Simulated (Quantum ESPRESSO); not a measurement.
# CrPdO2: energy against a fixed spin moment

Aim: the energy of CrPdO2 as a function of the total spin moment of its primitive cell.

Program: Quantum ESPRESSO 7.5. Level of theory: PBEsol with U = 2.1 eV on Cr d (ortho-atomic projectors); plane waves with GBRV 1.5 PBEsol potentials, no spin-orbit coupling. Results are calculated unless marked as measured.

## (1) The structure

Symmetry: R-3m, No. 166, trigonal system. Conventional cell: a = 2.944 Å, b = 2.944 Å, c = 18.058 Å, α = 90.00°, β = 90.00°, γ = 120.00°. Cr has 6 O at 1.97 Å nearest. Nearest to Pd lie 2 O at 2.01 Å. Nearest to O lie 3 Cr at 1.97 Å and 1 Pd at 2.01 Å. Farther neighbours and most contacts between anions are not listed.

The cell comes from Materials Project 2023-11-01, a database of computed structures, and need not be the stable phase.

## (2) No moment imposed

File pw.in:

```
&CONTROL
  calculation = 'scf'
  prefix = 'pwscf'
  outdir = './tmp'
  pseudo_dir = './pseudo'
  disk_io = 'nowf'
  tprnfor = .true.
  tstress = .true.
/
&SYSTEM
  ibrav = 0
  nat = 4
  ntyp = 3
  ecutwfc = 40
  ecutrho = 280
  nbnd = 31
  occupations = 'smearing'
  smearing = 'fd'
  degauss = 0.00999582
  nspin = 2
  starting_magnetization(1) = 0.2143
  starting_magnetization(2) = 0
  starting_magnetization(3) = 0
/
&ELECTRONS
  conv_thr = 8d-09
  electron_maxstep = 150
  mixing_beta = 0.3
/
ATOMIC_SPECIES
Cr     51.9961 cr_pbesol_v1.5.uspp.F.UPF
Pd    106.4200 pd_pbesol_v1.4.uspp.F.UPF
O      15.9990 o_pbesol_v1.2.uspp.F.UPF
CELL_PARAMETERS bohr
   2.7817832283    1.6060632956   11.3750129743
  -2.7817832283    1.6060632956   11.3750129743
   0.0000000000   -3.2121265914   11.3750129743
ATOMIC_POSITIONS crystal
Cr      0.5000000000    0.5000000000    0.5000000000
Pd      0.0000000000    0.0000000000    0.0000000000
O       0.8886740900    0.8886740900    0.8886740900
O       0.1113259100    0.1113259100    0.1113259100
K_POINTS automatic
8 8 8 0 0 0
HUBBARD {ortho-atomic}
U Cr-3d 2.1000
```

The run is started by

```
> OMP_NUM_THREADS=1 mpirun -n 2 pw.x -nk 2 -in pw.in > pw.out
```

What it wrote:

```text
Program PWSCF v.7.5 starts

     Message from routine setup:
     using ibrav=0 with symmetry is DISCOURAGED, use correct ibrav instead

     K-points division:     npool     =       2
     Subspace diagonalization in iterative solution of the eigenvalue problem:

     G-vector sticks info
     --------------------
     sticks:   dense  smooth     PW     G-vecs:    dense   smooth      PW
     Sum        1415     817    281                24079    10449    2169

     Using Slab Decomposition

     bravais-lattice index     =            0
     lattice parameter (alat)  =      11.8198  a.u.
     unit-cell volume          =     304.9222 (a.u.)^3
     number of atoms/cell      =            4
     number of atomic types    =            3
     number of electrons       =        42.00
     number of Kohn-Sham states=           31
     kinetic-energy cutoff     =      40.0000  Ry
     charge density cutoff     =     280.0000  Ry
     scf convergence threshold =      8.0E-09
     mixing beta               =       0.3000
     number of iterations used =            8  plain     mixing
     Exchange-correlation= SLA  PW   PSX  PSC
                           (   1   4  10   8   0   0   0)
     Hubbard projectors: ortho-atomic
     Hubbard parameters of DFT+U (Dudarev formulation) in eV:
     U(Cr-3d) =  2.1000

     Internal variables: lda_plus_u =T, lda_plus_u_kind = 0

     Internal variables: orbital_resolved =F, hub_pot_fix =F, apply_U = F

     celldm(1)=  11.819843  celldm(2)=   0.000000  celldm(3)=   0.000000
     celldm(4)=   0.000000  celldm(5)=   0.000000  celldm(6)=   0.000000

     crystal axes: (cart. coord. in units of alat)
               a(1) = (   0.235349   0.135879   0.962366 )
               a(2) = (  -0.235349   0.135879   0.962366 )
               a(3) = (   0.000000  -0.271757   0.962366 )

     reciprocal axes: (cart. coord. in units 2 pi/alat)
               b(1) = (  2.124508  1.226585  0.346369 )
               b(2) = ( -2.124508  1.226585  0.346369 )
               b(3) = (  0.000000 -2.453171  0.346369 )

     PseudoPot. # 1 for Cr read from file:
     cr_pbesol_v1.5.uspp.F.UPF
     Pseudo is Ultrasoft + core correction, Zval = 14.0
     Generated by new atomic code, or converted to UPF format
     Using radial grid of  857 points,  6 beta functions with:
                l(1) =   0
                l(2) =   0
                l(3) =   1
                l(4) =   1
                l(5) =   2
                l(6) =   2
     Q(r) pseudized with  8 coefficients,  rinner =    0.950   0.950   0.950
                                                       0.950   0.950

     PseudoPot. # 2 for Pd read from file:
     pd_pbesol_v1.4.uspp.F.UPF
     Pseudo is Ultrasoft + core correction, Zval = 16.0
     Generated by new atomic code, or converted to UPF format
     Using radial grid of  887 points,  6 beta functions with:
                l(1) =   0
                l(2) =   0
                l(3) =   1
                l(4) =   1
                l(5) =   2
                l(6) =   2
     Q(r) pseudized with  8 coefficients,  rinner =    1.130   1.130   1.130
                                                       1.130   1.130

     PseudoPot. # 3 for O  read from file:
     o_pbesol_v1.2.uspp.F.UPF
     Pseudo is Ultrasoft + core correction, Zval =  6.0
     Generated by new atomic code, or converted to UPF format
     Using radial grid of  737 points,  5 beta functions with:
                l(1) =   0
                l(2) =   0
                l(3) =   1
                l(4) =   1
                l(5) =   2
     Q(r) pseudized with  8 coefficients,  rinner =    0.900   0.900   0.900
                                                       0.900   0.900

     atomic species   valence    mass     pseudopotential
     Cr               14.00    51.99610     Cr( 1.00)
     Pd               16.00   106.42000     Pd( 1.00)
     O                 6.00    15.99900     O ( 1.00)

     Starting magnetic structure
     atomic species   magnetization
     Cr              0.214
     Pd              0.000
     O               0.000

     12 Sym. Ops., with inversion, found

   Cartesian axes

     site n.     atom                  positions (alat units)
         1        Cr     tau(   1) = (   0.0000000  -0.0000000   1.4435488  )
         2        Pd     tau(   2) = (   0.0000000   0.0000000   0.0000000  )
         3        O      tau(   3) = (   0.0000000  -0.0000000   2.5656888  )
         4        O      tau(   4) = (   0.0000000  -0.0000000   0.3214088  )

     number of k points=    65  Fermi-Dirac smearing, width (Ry)=  0.0100
                       cart. coord. in units 2pi/alat
        k(    1) = (   0.0000000   0.0000000   0.0000000), wk =   0.0019531
        k(    2) = (   0.0000000  -0.3066463   0.0432961), wk =   0.0117188
        k(    3) = (   0.0000000  -0.6132927   0.0865922), wk =   0.0117188
        k(    4) = (   0.0000000  -0.9199390   0.1298882), wk =   0.0117188
        k(    5) = (  -0.0000000   1.2265854  -0.1731843), wk =   0.0058594
        [... 60 further k-points ...]

     Dense  grid:    24079 G-vectors     FFT dimensions: (  64,  64,  64)

     Smooth grid:    10449 G-vectors     FFT dimensions: (  48,  48,  48)

     Check: negative core charge=   -0.000005
     Generating pointlists ...
     new r_m :   0.1300 (alat units)  1.5370 (a.u.) for type    1
     new r_m :   0.1326 (alat units)  1.5671 (a.u.) for type    2
     new r_m :   0.1300 (alat units)  1.5370 (a.u.) for type    3

     Initial potential from superposition of free atoms

     starting charge      40.5000, renormalised to      42.0000

     negative rho (up, down):  3.949E-02 3.924E-02

     STARTING HUBBARD OCCUPATIONS:

     =================== HUBBARD OCCUPATIONS ===================
     ------------------------ ATOM    1 ------------------------
     Tr[ns(  1)] (up, down, total) =   3.40000  0.00000  3.40000
     Atomic magnetic moment for atom   1 =   3.40000
     [... lines left out ...]
     Number of occupied Hubbard levels =    3.4000

     Atomic wfc used for Hubbard projectors are orthogonalized

     Starting wfcs are   30 randomized atomic wfcs +    1 random wfcs

     Self-consistent Calculation

     iteration #  1     ecut=    40.00 Ry     beta= 0.30
     Davidson diagonalization with overlap
     ethr =  1.00E-02,  avg # of iterations =  5.8

     =================== HUBBARD OCCUPATIONS ===================
     ------------------------ ATOM    1 ------------------------
     Tr[ns(  1)] (up, down, total) =   4.88183  3.05544  7.93727
     Atomic magnetic moment for atom   1 =   1.82639
     [... lines left out ...]
     Number of occupied Hubbard levels =    7.9373

     negative rho (up, down):  3.742E-02 3.765E-02

     total energy              =    -423.22681631 Ry
     estimated scf accuracy    <      35.49312714 Ry

     total magnetization       =     1.99 Bohr mag/cell
     absolute magnetization    =     2.15 Bohr mag/cell

     iteration #  2     ecut=    40.00 Ry     beta= 0.30
     Davidson diagonalization with overlap
     ethr =  1.00E-02,  avg # of iterations =  4.0

     negative rho (up, down):  3.884E-02 3.931E-02

     total energy              =    -435.76236206 Ry
     estimated scf accuracy    <      72.44007715 Ry

     total magnetization       =     0.30 Bohr mag/cell
     absolute magnetization    =     0.34 Bohr mag/cell

     iteration #  3     ecut=    40.00 Ry     beta= 0.30
     Davidson diagonalization with overlap
     ethr =  1.00E-02,  avg # of iterations =  5.1

     negative rho (up, down):  3.897E-02 3.954E-02

     total energy              =    -439.24332794 Ry
     estimated scf accuracy    <      15.65012117 Ry

     total magnetization       =     0.00 Bohr mag/cell
     absolute magnetization    =     0.28 Bohr mag/cell

     [... further iterations left out ...]

     iteration # 23     ecut=    40.00 Ry     beta= 0.30
     Davidson diagonalization with overlap
     ethr =  2.37E-08,  avg # of iterations =  1.0

     negative rho (up, down):  3.893E-02 4.285E-02

     total energy              =    -438.50852585 Ry
     estimated scf accuracy    <       0.00000077 Ry

     total magnetization       =     2.92 Bohr mag/cell
     absolute magnetization    =     3.11 Bohr mag/cell

     iteration # 24     ecut=    40.00 Ry     beta= 0.30
     Davidson diagonalization with overlap
     ethr =  1.83E-09,  avg # of iterations =  1.5

     negative rho (up, down):  3.893E-02 4.285E-02

     total energy              =    -438.50852614 Ry
     estimated scf accuracy    <       0.00000027 Ry

     total magnetization       =     2.92 Bohr mag/cell
     absolute magnetization    =     3.11 Bohr mag/cell

     iteration # 25     ecut=    40.00 Ry     beta= 0.30
     Davidson diagonalization with overlap
     ethr =  6.47E-10,  avg # of iterations =  1.5

     negative rho (up, down):  3.893E-02 4.285E-02

     total energy              =    -438.50852624 Ry
     estimated scf accuracy    <       0.00000002 Ry

     total magnetization       =     2.92 Bohr mag/cell
     absolute magnetization    =     3.11 Bohr mag/cell

     iteration # 26     ecut=    40.00 Ry     beta= 0.30
     Davidson diagonalization with overlap
     ethr =  4.37E-11,  avg # of iterations =  1.0

     negative rho (up, down):  3.894E-02 4.285E-02

     Magnetic moment per site  (integrated on atomic sphere of radius R)
     atom   1 (R=0.130)  charge= 10.8897  magn=  2.4229
     atom   2 (R=0.133)  charge= 11.9779  magn= -0.0036
     atom   3 (R=0.130)  charge=  5.4679  magn= -0.0246
     atom   4 (R=0.130)  charge=  5.4679  magn= -0.0246

     End of self-consistent calculation

     =================== HUBBARD OCCUPATIONS ===================
     ------------------------ ATOM    1 ------------------------
     Tr[ns(  1)] (up, down, total) =   3.58537  0.61838  4.20375
     Atomic magnetic moment for atom   1 =   2.96699
     [... lines left out ...]
     Number of occupied Hubbard levels =    4.2038

     Number of k-points >= 100: set verbosity='high' to print the bands.

     the Fermi energy is    12.9993 ev

!    total energy              =    -438.50852625 Ry
     estimated scf accuracy    <          5.6E-09 Ry
     smearing contrib. (-TS)   =      -0.00473176 Ry
     internal energy E=F+TS    =    -438.50379449 Ry

     The total energy is F=E-TS. E is the sum of the following terms:
     one-electron contribution =    -159.57002949 Ry
     hartree contribution      =     105.65047310 Ry
     xc contribution           =     -67.85221868 Ry
     ewald contribution        =    -316.81187661 Ry
     Hubbard energy            =       0.07985718 Ry

     total magnetization       =     2.92 Bohr mag/cell
     absolute magnetization    =     3.11 Bohr mag/cell

     convergence has been achieved in  26 iterations

     negative rho (up, down):  3.894E-02 4.285E-02

     Forces acting on atoms (cartesian axes, Ry/au):

     atom    1 type  1   force =     0.00000000   -0.00000000    0.00000000
     atom    2 type  2   force =    -0.00000000   -0.00000000   -0.00000000
     atom    3 type  3   force =     0.00000000   -0.00000000    0.00175445
     atom    4 type  3   force =    -0.00000000    0.00000000   -0.00175445

     Total force =     0.002481     Total SCF correction =     0.000042

     Computing stress (Cartesian axis) and pressure

     negative rho (up, down):  3.894E-02 4.285E-02
          total   stress  (Ry/bohr**3)                   (kbar)     P=      -16.58
  -0.00007624  -0.00000000  -0.00000000          -11.22       -0.00       -0.00
   0.00000000  -0.00007624  -0.00000000            0.00      -11.22       -0.00
  -0.00000000  -0.00000000  -0.00018556           -0.00       -0.00      -27.30

=------------------------------------------------------------------------------=
   JOB DONE.
=------------------------------------------------------------------------------=
```

It took 5.2 min on 2 MPI ranks of Intel Xeon Platinum 8259CL at 2.50GHz (Skylake/Cascade Lake), shared host; peak memory 0.4 GiB; 10 min of CPU time.

Spin moment in the atom's sphere by atom:

| atom | spin moment in the atom's sphere (μB) |
| --- | --- |
| Cr1 | 2.42 |
| Pd2 | 0.00 |
| O3 | -0.02 |
| O4 | -0.02 |

Read from the output:

| Quantity | Value |
| --- | --- |
| smearing term TS | 0.06438 eV |
| pressure | -1.658 GPa |
| magnetization | 2.923 μB |
| absolute magnetization | 3.109 μB |
| final state | ferromagnetic |

## (3) Moment fixed at 0 μB

The two spin channels are filled to separate Fermi energies, so that the total moment meets the target. Half of the up one less the down one is the slope dE/dM.

Changes to pw.in since step 2:

```diff
@@ -15,3 +15,3 @@
   ecutrho = 280
-  nbnd = 31
+  nbnd = 32
   occupations = 'smearing'
@@ -20,5 +20,6 @@
   nspin = 2
-  starting_magnetization(1) = 0.2143
+  starting_magnetization(1) = 0.0107
   starting_magnetization(2) = 0
   starting_magnetization(3) = 0
+  tot_magnetization = 0
 /
```

What it wrote:

```text
     [... lines left out ...]
Program PWSCF v.7.5 starts
     [... lines left out ...]
     number of atoms/cell      =            4
     [... lines left out ...]
     number of electrons       =        42.00 (up:  21.00, down:  21.00)
     number of Kohn-Sham states=           32
     kinetic-energy cutoff     =      40.0000  Ry
     charge density cutoff     =     280.0000  Ry
     scf convergence threshold =      8.0E-09
     [... lines left out ...]
     12 Sym. Ops., with inversion, found
     [... lines left out ...]
     number of k points=    65  Fermi-Dirac smearing, width (Ry)=  0.0100
     [... lines left out ...]
     iteration # 41     ecut=    40.00 Ry     beta= 0.30
     [... lines left out ...]
     Magnetic moment per site  (integrated on atomic sphere of radius R)
     atom   1 (R=0.130)  charge= 10.8497  magn=  0.0012
     atom   2 (R=0.133)  charge= 12.0005  magn= -0.0009
     atom   3 (R=0.130)  charge=  5.4393  magn= -0.0001
     atom   4 (R=0.130)  charge=  5.4393  magn= -0.0001
     [... lines left out ...]
     Tr[ns(  1)] (up, down, total) =   2.14419  2.14272  4.28691
     [... lines left out ...]
     the spin up/dw Fermi energies are    13.3681   13.3702 ev
!    total energy              =    -438.35414219 Ry
     estimated scf accuracy    <          3.7E-09 Ry
     smearing contrib. (-TS)   =      -0.02225085 Ry
     [... lines left out ...]
     total magnetization       =     0.00 Bohr mag/cell
     absolute magnetization    =     0.00 Bohr mag/cell
     convergence has been achieved in  41 iterations
     [... lines left out ...]
     Total force =     0.005708     Total SCF correction =     0.000044
     [... lines left out ...]
          total   stress  (Ry/bohr**3)                   (kbar)     P=     -101.99
     [... lines left out ...]
```

Elapsed: 8.1 min, on 2 MPI ranks; peak memory 0.39 GiB.

This step gave:

```
magnetization                                 : 0 μB
absolute magnetization                        : 0 μB
half the difference of the two Fermi energies : -1.1 meV
largest moment                                : 0 μB
```

## (4) Moment fixed at 0.493 μB

Changes to pw.in since step 3:

```diff
@@ -20,6 +20,6 @@
   nspin = 2
-  starting_magnetization(1) = 0.0107
+  starting_magnetization(1) = 0.0352
   starting_magnetization(2) = 0
   starting_magnetization(3) = 0
-  tot_magnetization = 0
+  tot_magnetization = 0.493
 /
```

What it wrote:

```text
     [... lines left out ...]
Program PWSCF v.7.5 starts
     [... lines left out ...]
     number of atoms/cell      =            4
     [... lines left out ...]
     number of electrons       =        42.00 (up:  21.25, down:  20.75)
     number of Kohn-Sham states=           32
     kinetic-energy cutoff     =      40.0000  Ry
     charge density cutoff     =     280.0000  Ry
     scf convergence threshold =      8.0E-09
     [... lines left out ...]
     12 Sym. Ops., with inversion, found
     [... lines left out ...]
     number of k points=    65  Fermi-Dirac smearing, width (Ry)=  0.0100
     [... lines left out ...]
     iteration # 37     ecut=    40.00 Ry     beta= 0.30
     [... lines left out ...]
[key lines of the parts left out:]
total energy              =    -438.37650786 Ry
total magnetization       =     0.49 Bohr mag/cell
```

The job ended after 7.7 min (2 MPI ranks; peak memory 0.39 GiB).

Residual by cycle:

cycle, log10 residual and a bar from the least value:
```
        1        2.8 ##############################
        4        2.2 ###########################
        7        1.7 #########################
       11        1.2 ######################
       14       -0.9 ###########
       17       -0.8 ############
       20        0.4 ##################
       23       -1.7 #######
       26       -1.7 #######
       30       -3.1 
       33       -3.1 
       36       -1.9 ######
```

The run was cut off at its time limit.

After 36 cycles the residual stands at 0.014.

(Continued in part 2 of 2.)

[Logs and program files are shortened in this print: banners, set-up blocks, solver, clock and traceback lines can be left out without a mark of their own.]

[Logs are printed without paths, hosts, clocks, repeated set-up lines and the standing remarks that a program may print on its own settings, such as how far it seeks lower states.]

[Hosts, paths, dates, database ids (printed as entryN), source tags and the programs' standing remarks are cut or masked in the printed files.]

[Where a cell is said to come from a database of computed structures, the database is the Materials Project.]
